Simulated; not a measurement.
# Bands by layer and vacuum level of the (100) face of bcc K (6-atom slab), part 2 of 3

Wanted: the bands by layer, the work function or ionisation potential, and valence spectra of the (100) face of bcc K (6-atom slab).

DFT, PBEsol, plane-wave PAW, default files, scalar-relativistic.

So far, work function, upper face (eV): step 2 (relaxing the atoms) 2.24.

## (3) Layer-resolved bands, DOS and potential

The main run: bands along the zone's path, each state's share in the top and middle regions, the DOS and the planar potential.

input.yaml

```yaml
crystal:
  lattice:
    - [5.225, 0.0, 0.0]
    - [0.0, 5.225, 0.0]
    - [0.0, 0.0, 26.0625]
  atoms:
    - { symbol: K, position: [1.0, 1.0, 0.75059952] }
    - { symbol: K, position: [0.5, 0.5, 0.650359712] }
    - { symbol: K, position: [1.0, 1.0, 0.550119904] }
    - { symbol: K, position: [0.5, 0.5, 0.449880096] }
    - { symbol: K, position: [1.0, 1.0, 0.349640288] }
    - { symbol: K, position: [0.5, 0.5, 0.24940048] }
kpoints:
  mp_grid: { grid: [8, 8, 1] }
scf:
  occupations: { method: fermi_dirac, width: 0.05 }
  n_extra_bands: 23
hamiltonian:
  xc: pbesol
  pseudopotentials: { kind: paw }
output:
  forces: true
  write_potential: true
  volumetric_format: []
  efg: { contact_densities: true }
  dos:
    projected: true
    de: 0.05
    e_range: [-30, 12]
    method: { smearing: { sigma: 0.15, scheme: gaussian } }
  eigenstates:
    kpoints:
      - [0.5, 0.5, 0.0]
      - [0.475, 0.475, 0.0]
      - [0.45, 0.45, 0.0]
      - [0.425, 0.425, 0.0]
      - [0.4, 0.4, 0.0]
      - [0.375, 0.375, 0.0]
      # [... 40 more points ...]
      - [0.5, 0.42857143, 0.0]
      - [0.5, 0.46428571, 0.0]
    e_range: [-8.0, 4.0]
    unfold:
      supercell_matrix: [[1, 0, 0], [0, 1, 0], [0, 0, 1]]
      layers:
        axis: 3
        edges: [0.095923, 0.29952, 0.44988, 0.55012, 0.70048, 0.904077]
```

On the command line:

```sh
$ dft run input.yaml --threads 4 --pin off --max-ram 10240MiB --backend cpu --events-out ev --progress --plain --runs-dir out
```

Numbers of over 12 decimals in the logs are rounded to 6 here.

The program printed:

```text
[...]
Crystal: 6 atoms, lattice volume = 711.523 Å³
Basis set: ecut = 420 eV, 13983 PW (Γ), exchange–correlation on 72×72×360 points (8 copies of the dense FFT grid, shifted against one another)
Bands: 50, of which v1, the nominal top of the filled ones, is band 27 counted from 1 (26 counted from 0)
Symmetry: 16 space group operations
[...]
k-points: 15 of 64
[...]
SCF iter   1: F=—  HF=-9095.750042 eV  |F-HF|=—  |Δ(HF+E_count)|=         —  Δρ=9.53e-4  dr2=1.12e-2  ethr=1.77e-3  ⟨swp⟩=9.3  Hψ=4458  notcnv=0  defer=99
[...]
SCF iter   7: F=-9095.753722 eV  HF=-9095.753722 eV  |F-HF|=5.26e-9  |Δ(HF+E_count)|=   1.35e-7  Δρ=1.18e-6  dr2=2.32e-8  ethr=1.85e-10  ⟨swp⟩=22.8  Hψ=6191  notcnv=0
SCF 1 converged in 7 iterations: F = -9095.753722 eV  dr2 = 2.32e-8
[...]
NSCF: frozen V_eff on 48 k-points
[...]
SCF converged after 7 iterations
Free energy (F): -9095.753722 eV
[...]
Internal energy: -9095.714300 eV  (E = F + TS)
E sigma→0 (E₀):  -9095.734011 eV
Entropy (-TS):   -0.039422 eV (-6.570 meV/atom)
Fermi energy:    0.268509 eV
[...]
--- Forces (eV/Å), atoms counted from 1 ---
  atom   1  K      0.00000000    -0.00000000     0.01437809
  atom   2  K      0.00000000     0.00000000    -0.00836454
  atom   3  K      0.00000000    -0.00000000     0.01160437
  atom   4  K      0.00000000    -0.00000000    -0.01160437
  atom   5  K      0.00000000     0.00000000     0.00836454
  atom   6  K      0.00000000     0.00000000    -0.01437809
  max |Σ_I F_I| component: 1.92e-27 eV/Å
--- PAW observables at the nuclei: V_zz in 10²¹ V/m², potentials from the cell's mean, atoms counted from 1 ---
  atom   1  K  V_zz =    +0.466606   η = 0.0000   by run symmetry: allowed
            electrostatic potential = -2056.224097 V   contact ρ = 34669.513300 e/Å³
  atom   2  K  V_zz =    -0.053479   η = 0.0000   by run symmetry: allowed
            electrostatic potential = -2056.604252 V   contact ρ = 34669.431770 e/Å³
  atom   3  K  V_zz =    -0.088867   η = 0.0000   by run symmetry: allowed
            electrostatic potential = -2056.568270 V   contact ρ = 34669.541163 e/Å³
  atom   4  K  V_zz =    -0.088867   η = 0.0000   by run symmetry: allowed
            electrostatic potential = -2056.568270 V   contact ρ = 34669.541163 e/Å³
  atom   5  K  V_zz =    -0.053479   η = 0.0000   by run symmetry: allowed
            electrostatic potential = -2056.604252 V   contact ρ = 34669.431770 e/Å³
  atom   6  K  V_zz =    +0.466606   η = 0.0000   by run symmetry: allowed
            electrostatic potential = -2056.224097 V   contact ρ = 34669.513300 e/Å³
--- Band table (eV; the first three rows and the last of 15) ---
  k-point 0: bands = [... 23 lower, -15.2404, -1.8340, -1.4616, -0.8897, -0.1728, 0.5484, 1.2608, 1.7936, ... 19 higher]
  k-point 1: bands = [... 23 lower, -15.2415, -1.7353, -1.3656, -0.7979, -0.0863, 0.6286, 1.3281, 1.7943, ... 19 higher]
  k-point 2: bands = [... 23 lower, -15.2418, -1.4441, -1.0826, -0.5279, 0.1674, 0.8643, 1.1421, 1.4440, ... 19 higher]
  k-point 14: bands = [... 23 lower, -15.2444, 0.8138, 0.8138, 1.0091, 1.0091, 1.1879, 1.1879, 1.2224, ... 19 higher]
```

The job ended after 30 s (4 threads of Intel Xeon Platinum 8488C (Sapphire Rapids), shared host; peak memory 1.7 GiB; 1.9 min of CPU time).

This step gave:

* free energy: -9095.7537 eV
* energy at zero smearing: -9095.7340 eV
* smearing term TS: 0.03942 eV
* Fermi energy: 0.2685 eV
* zero of energy: Fermi level
* share of occupied states in no projected shell: 0.0051 of the occupied states in the window
* DOS at the Fermi level: 4.633 states/eV/cell
* work function, upper face: 2.265 eV
* work function, lower face: 2.265 eV

A(k,E), total over k along the path and E. Zero: Fermi level.

Ten even steps from '0' (0.0 eV⁻¹) to '9' (11.7 eV⁻¹), each cell a mean:
```
322455445469999999999963123223
775334666653233333334577643577
443466443222222223333334676444
346755445444444433232222466543
776455443321112333222222235777
976543211011111123322322223368
222111110111111111332333333432
001211111111111111123334432100
000011111100000111122221000000
000001211111111111210000000000
000000011222122211000000000000
000000000000100000000000000000
000000000000000000000000000000
000000000000000000000000000000
000000000000000000000000000000
000000000000000000000000000000
000000000000000000000000000000
000000000000000000000000000000
000000000000000000000000000000
000000000000000000000000000000
000000000000000000000000000000
000000000000000000000000000000
```
Columns: k along the path (Å⁻¹) from 0 to 2.05; rows upwards: E (eV) from -7.7 to 3.60.

A(k,E), top over k along the path and E. Zero: Fermi level.

Ten even steps from '_' (0.00 eV⁻¹) to '@' (2.75 eV⁻¹), each cell a mean:
```
::::--****++++==++======++====++**++++********--..--==--::::
@@@@##==--==++++====--::::::::::----::::--====****==--++@@@@
++++==++**++==--::::::::::::::::::------------==++####**++++
--++****++==========----------==--------::::::::--========--
##++======--::::::............::::--::::::--::::::--==++**##
====----::........____......____..::--::::------::::------==
__..............__..................::::::--------::::::..__
______................................::::::::::::..________
__________..........__________............__________________
______________........................______________________
__________________..............____________________________
____________________________________________________________
____________________________________________________________
____________________________________________________________
____________________________________________________________
____________________________________________________________
____________________________________________________________
____________________________________________________________
____________________________________________________________
____________________________________________________________
____________________________________________________________
____________________________________________________________
```
Columns: k along the path (Å⁻¹) from 0 to 2.05; rows upwards: E (eV) from -7.7 to 3.60.

A(k,E), middle over k along the path and E. Zero: Fermi level.

Values in eV⁻¹, 12 rows by 16 columns, each cell a mean:
```
0.60 0.41 0.39 0.77 0.89 1.08 1.32 1.32 1.34 1.25 1.20 1.23 0.88 0.44 0.42 0.60
0.55 0.73 1.02 0.77 0.68 0.47 0.46 0.45 0.44 0.41 0.44 0.41 0.66 1.02 0.74 0.57
1.29 1.07 0.97 0.87 0.58 0.46 0.38 0.42 0.52 0.51 0.40 0.41 0.41 0.51 1.11 1.34
0.88 0.72 0.37 0.17 0.19 0.17 0.17 0.17 0.20 0.42 0.51 0.51 0.52 0.61 0.75 0.83
0.04 0.21 0.33 0.27 0.26 0.22 0.15 0.18 0.26 0.27 0.47 0.60 0.58 0.48 0.11 0.04
0.01 0.01 0.06 0.26 0.30 0.29 0.28 0.29 0.30 0.29 0.13 0.03 0.02 0.02 0.01 0.01
0.01 0.01 0.01 0.01 0.03 0.10 0.18 0.14 0.04 0.02 0.01 0.01 0.01 0.01 0.01 0.01
0.00 0.00 0.00 0.00 0.01 0.01 0.01 0.01 0.01 0.01 0.00 0.00 0.00 0.00 0.00 0.00
0.00 0.00 0.00 0.00 0.00 0.00 0.00 0.00 0.00 0.00 0.00 0.00 0.00 0.00 0.00 0.00
0.00 0.00 0.00 0.00 0.00 0.00 0.00 0.00 0.00 0.00 0.00 0.00 0.00 0.00 0.00 0.00
0.00 0.00 0.00 0.00 0.00 0.00 0.00 0.00 0.00 0.00 0.00 0.00 0.00 0.00 0.00 0.00
0.00 0.00 0.00 0.00 0.00 0.00 0.00 0.00 0.00 0.00 0.00 0.00 0.00 0.00 0.00 0.00
```
Columns: k along the path (Å⁻¹) from 0 to 2.05; rows upwards: E (eV) from -7.7 to 3.60.

Peaks of A(k,E) at the labelled points: for each region the eleven nearest the zero at most, each over 6 % of that point's highest, and the highest may be left out; weight and spread sum the levels within three half widths or 0.3 eV, so near peaks share levels. Peaks of the spectral function, the first 40 of 86 rows:

```csv
point,weight on,E (eV),A (1/eV),weight near the peak,rms spread of levels (eV)
M,total,0.56,9.941,4,0.098
M,total,0.74,11.78,8,0.163
M,total,0.94,17.34,6,0.093
M,total,1.34,13.36,4,0.044
M,total,1.8,8.942,2,0
M,total,2.34,9.177,2,0
M,total,2.68,12.38,4,0.051
M,total,2.74,12.45,6,0.154
M,total,3.02,9.39,4,0.132
M,total,3.54,8.357,2,0
M,top,0.56,0.64,0.204,0.098
M,top,0.94,2.608,0.717,0.069
M,top,1.38,3.498,1.052,0.044
M,top,1.8,2.051,0.453,0
M,top,2.34,2.495,0.532,0
M,top,2.68,4.502,1.49,0.051
M,top,2.74,4.435,1.919,0.14
M,top,3.02,2.182,1.153,0.128
M,top,3.54,1.647,0.386,0
M,middle,0.56,2.564,1.141,0.098
M,middle,0.74,2.863,1.326,0.134
M,middle,1.32,2.765,0.838,0.043
M,middle,1.8,0.663,0.124,0
M,middle,2.34,1.546,0.37,0
M,middle,2.76,0.424,0.392,0.129
M,middle,3.02,1.312,0.354,0.088
M,middle,3.54,1.371,0.334,0
Γ,total,-2.1,4.216,1,0
Γ,total,-1.74,4.224,1,0
Γ,total,-1.16,4.177,1,0
Γ,total,-0.44,4.157,1,0
Γ,total,0.28,4.184,1,0
Γ,total,1,4.274,1,0
Γ,total,1.54,4.983,2,0.103
Γ,total,1.74,5.83,4,0.186
Γ,total,1.9,6.23,3,0.12
Γ,total,2,5.754,3,0.12
Γ,total,2.5,5.033,2,0.104
Γ,top,-2.1,0.296,0.062,0
Γ,top,-1.72,0.786,0.19,0
```

The DOS has structure finer than the step of the table below, so its rows give means over 1 eV, whole bins alone (the curve runs from -17.9 to 3.73 eV). Peaks (eV: height): total -15.6: 81.8, 3.2: 17.6; K 4s -0.3: 4.61, 0.4: 5.26; K 4p* 2.2: 12.5, 3.2: 17.2; K 3p -15.6: 81.7.

* holds the states left over by the projection beside any projected weight of its own. DOS against E, zero at the Fermi level; means over each step; values in states/eV/cell:

```csv
E (eV),total,K 4s,K 4p*,K 3p
-17,0,0,0,0
-16,26.8,0.0472,0,26.8
-15,9.20,0.0163,0,9.18
-14,0,0,0,0
-13,0,0,0,0
-12,0,0,0,0
-11,0,0,0,0
-10,0,0,0,0
-9,0,0,0,0
-8,0,0,0,0
-7,0,0,0,0
-6,0,0,0,0
-5,0,0,0,0
-4,0,0,0,0
-3,0,1.6e-5,0,0
-2,0.857,0.847,0.0100,0
-1,2.92,2.84,0.0791,0
0,5.14,4.37,0.770,0
1,7.70,2.20,5.50,0
2,10.5,0.624,9.86,0
3,13.8,0.343,13.4,0
```

Simulated valence spectra by photon energy, shown to 13 eV, since a deeper line would dwarf them at some energies; the 100 % can be that line's tail at the edge; this run's widths, added to any smearing of the DOS itself: Gaussian 0.45 eV, Lorentzian 0.05 eV plus 0.03 an eV of depth. Table of intensity by binding energy, zero at the Fermi level; values in % of the maximum within 13 eV:

```csv
binding energy (eV),21.2 eV,60 eV,1486.7 eV,5950 eV
-1.0,0.668,1.68,2.55,1.11
-0.5,2.71,3.80,4.62,3.11
0.0,57.9,59.8,57.1,55.6
0.5,94.1,92.2,95.7,96.4
1.0,71.2,67.3,75.1,76.0
1.5,42.6,36.3,49.2,50.3
2.0,15.3,12.3,21.5,21.4
2.5,1.92,3.03,5.34,3.27
3.0,0.519,2.22,3.84,1.37
3.5,0.294,2.19,3.85,1.15
4.0,0.195,2.28,4.05,1.11
4.5,0.140,2.42,4.35,1.12
5.0,0.106,2.61,4.71,1.18
5.5,0.0828,2.84,5.15,1.26
6.0,0.0668,3.11,5.67,1.37
6.5,0.0550,3.44,6.29,1.50
7.0,0.0462,3.83,7.02,1.66
7.5,0.0393,4.29,7.89,1.85
8.0,0.0338,4.85,8.94,2.09
8.5,0.0295,5.52,10.2,2.39
9.0,0.0259,6.36,11.8,2.75
9.5,0.0229,7.40,13.8,3.21
10.0,0.0205,8.72,16.3,3.80
10.5,0.0184,10.4,19.7,4.57
11.0,0.0166,12.7,24.1,5.60
11.5,-,15.8,30.3,7.03
12.0,-,20.3,39.1,9.11
12.5,-,26.9,52.6,12.3
```

Maxima picked by a test of local sharpness, so broad peaks and shoulders can be missing; peaks within 0.45 eV of a curve's cut are left out. Valence peaks, by row:

```csv
photon energy (eV),binding energy (eV),height (% of the maximum within 13 eV),main shell,its share (%)
21.2,0.35,100,K 4s,98.59
60,15.85,2924,K 3p,99.97
60,0.3,100,K 4s,97.22
1487,15.65,4888,K 3p,99.97
1487,0.35,100,K 4s,96.74
5950,15.65,1136,K 3p,99.88
5950,0.35,100,K 4s,99.25
```

From the Fermi level. Planar mean, electrostatic potential against z:

```csv
z (Å),"planar mean, electrostatic potential (eV)"
0.0,2.27
0.5,2.26
1.0,2.26
1.5,2.26
2.0,2.26
2.5,2.25
3.0,2.23
3.5,2.19
4.0,2.10
4.5,1.93
5.0,1.57
5.5,0.832
6.0,-1.34
6.5,-2.79
7.0,-1.34
7.5,0.670
8.0,0.872
8.5,-0.643
9.0,-2.53
9.5,-1.74
10.0,0.457
10.5,0.911
11.0,-0.145
11.5,-2.33
12.0,-2.20
12.5,0.0341
13.0,0.911
13.5,0.269
14.0,-1.98
14.5,-2.49
15.0,-0.448
15.5,0.888
16.0,0.591
16.5,-1.48
17.0,-2.58
17.5,-0.951
18.0,0.804
18.5,0.773
19.0,-1.02
19.5,-2.75
20.0,-1.66
20.5,0.644
21.0,1.51
21.5,1.89
22.0,2.09
22.5,2.18
23.0,2.23
23.5,2.25
24.0,2.26
24.5,2.26
25.0,2.26
25.5,2.26
```

Broadened DOS, unweighted empty DOS against E, zero at the Fermi level; read off at these points:

E (eV), broadened DOS, unweighted empty DOS (states/eV/cell) and a bar:
```
    -0.93        0.0 
    -0.82        0.0 
    -0.72        0.0 
    -0.62        0.0 
    -0.53        0.0 
    -0.42        0.1 
    -0.33        0.3 #
    -0.12        1.4 ###
    -0.03        2.4 #####
     0.07        3.5 #######
     0.17        4.5 ##########
     0.28        5.3 ###########
     0.38        5.8 ############
     0.47        6.1 #############
     0.57        6.3 #############
     0.68        6.6 ##############
     0.78        7.0 ###############
     0.88        7.5 ################
     0.97        8.0 #################
     1.18        8.6 ##################
     1.27        8.8 ###################
     1.38        9.1 ###################
     1.48        9.6 ####################
     1.57       10.0 #####################
     1.68       10.3 ######################
     1.77       10.5 ######################
     1.88       10.6 ######################
     1.98       10.6 #######################
     2.08       10.7 #######################
     2.17       10.7 #######################
     2.27       10.6 ######################
     2.48       10.8 #######################
     2.58       11.2 ########################
     2.67       11.8 #########################
     2.77       12.4 ##########################
     2.88       13.0 ############################
     2.98       13.5 #############################
     3.08       14.1 ##############################
```

Recipe: projected DOS times atomic cross section and asymmetry factor (linear light, 0° from the polarisation), occupied states only, Fermi edge at 77 K, a Lorentzian width of 0.05 eV growing by 0.03 eV per eV of binding energy, and a resolution of 0.45 eV. Each atom is damped by exp[−depth/(λ cos θ)], θ = 75° from the normal, λ from the universal curve. Curves are cut 10 eV under the photon energy, above any shell that the free atom's threshold puts out of reach, or at the lower edge of the window: 11.2 eV at 21.2 eV, 17.9 eV at 60 eV, 17.9 eV at 1486.7 eV and 17.9 eV at 5950 eV. A star in tables and legends marks shells that hold the states left over by the projection (0.5 % of the filled ones), a stand-in for orbitals that the files don't project on. Matrix elements of the solid and inelastic losses aren't modelled, nor non-dipole terms, which matter above 3 keV.

Share of each shell in the spectrum's area (%), by photon energy:

```csv
shell,21.2 eV,60 eV,1486.7 eV,5950 eV
K 4s,99.0,3.7,2.3,9.7
K 3p,0.0,96.3,97.7,90.3
```

Regions along c: top from 18.3 to 23.6 Å, middle from 11.7 to 14.3 Å.

States with weight above 0.08 nearest the zero at M of the zone, within the window kept, -2.1 to 3.7 eV (levels that the program groups as degenerate share a row):

```csv
E (eV),"weight, total","weight, top","weight, middle"
0.55,2.00,0.10,0.55
0.74,2.00,0.10,0.60
0.92,2.00,0.31,0.13
0.95,2.00,0.30,0.06
1.31,2.00,0.44,0.50
1.40,2.00,0.61,0.34
1.81,2.00,0.45,0.12
2.33,2.00,0.53,0.37
2.66,2.00,0.77,0.04
2.76,2.00,0.72,0.04
```

States with weight above 0.08 nearest the zero at Γ of the zone, within the window kept, -2.1 to 3.7 eV (levels that the program groups as degenerate share a row):

```csv
E (eV),"weight, total","weight, top","weight, middle"
-2.10,1.00,0.06,0.28
-1.73,1.00,0.19,0.02
-1.16,1.00,0.27,0.23
-0.44,1.00,0.27,0.06
0.28,1.00,0.23,0.14
0.99,1.00,0.20,0.14
1.52,1.00,0.24,0.04
1.73,1.00,0.06,0.28
1.89,1.00,0.25,0.10
2.02,1.00,0.19,0.02
```

States with weight above 0.08 nearest the zero at X of the zone, within the window kept, -2.1 to 3.7 eV (levels that the program groups as degenerate share a row):

```csv
E (eV),"weight, total","weight, top","weight, middle"
-0.62,2.00,0.12,0.57
-0.29,2.00,0.36,0.04
0.20,2.00,0.50,0.47
0.87,2.00,0.55,0.13
1.48,2.00,0.49,0.29
2.10,2.00,0.48,0.22
2.64,2.00,0.52,0.18
3.11,2.00,0.42,0.24
3.20,2.00,0.10,0.52
3.37,2.00,0.18,0.32
```

The largest force component on a free atom is 0.014 eV/Å, so the atoms are at rest for these settings too. At the Fermi level the DOS is 4.63 states/eV a cell, and on the broadened curves K 4s holds 88 % of the total there.

(Part 2 of 3 ends here.)

[Logs are printed without paths, hosts, clocks, repeated set-up lines and the standing remarks that a program may print on its own settings, such as how far it seeks lower states.]

[Hosts, paths, dates, database ids (printed as entryN), source tags and the programs' standing remarks are cut or masked in the printed files.]

[Maps of the electrostatic potential energy from the program leave out the sawtooth potential of an applied field or a dipole correction, so their vacuum need not be flat; work functions include it.]
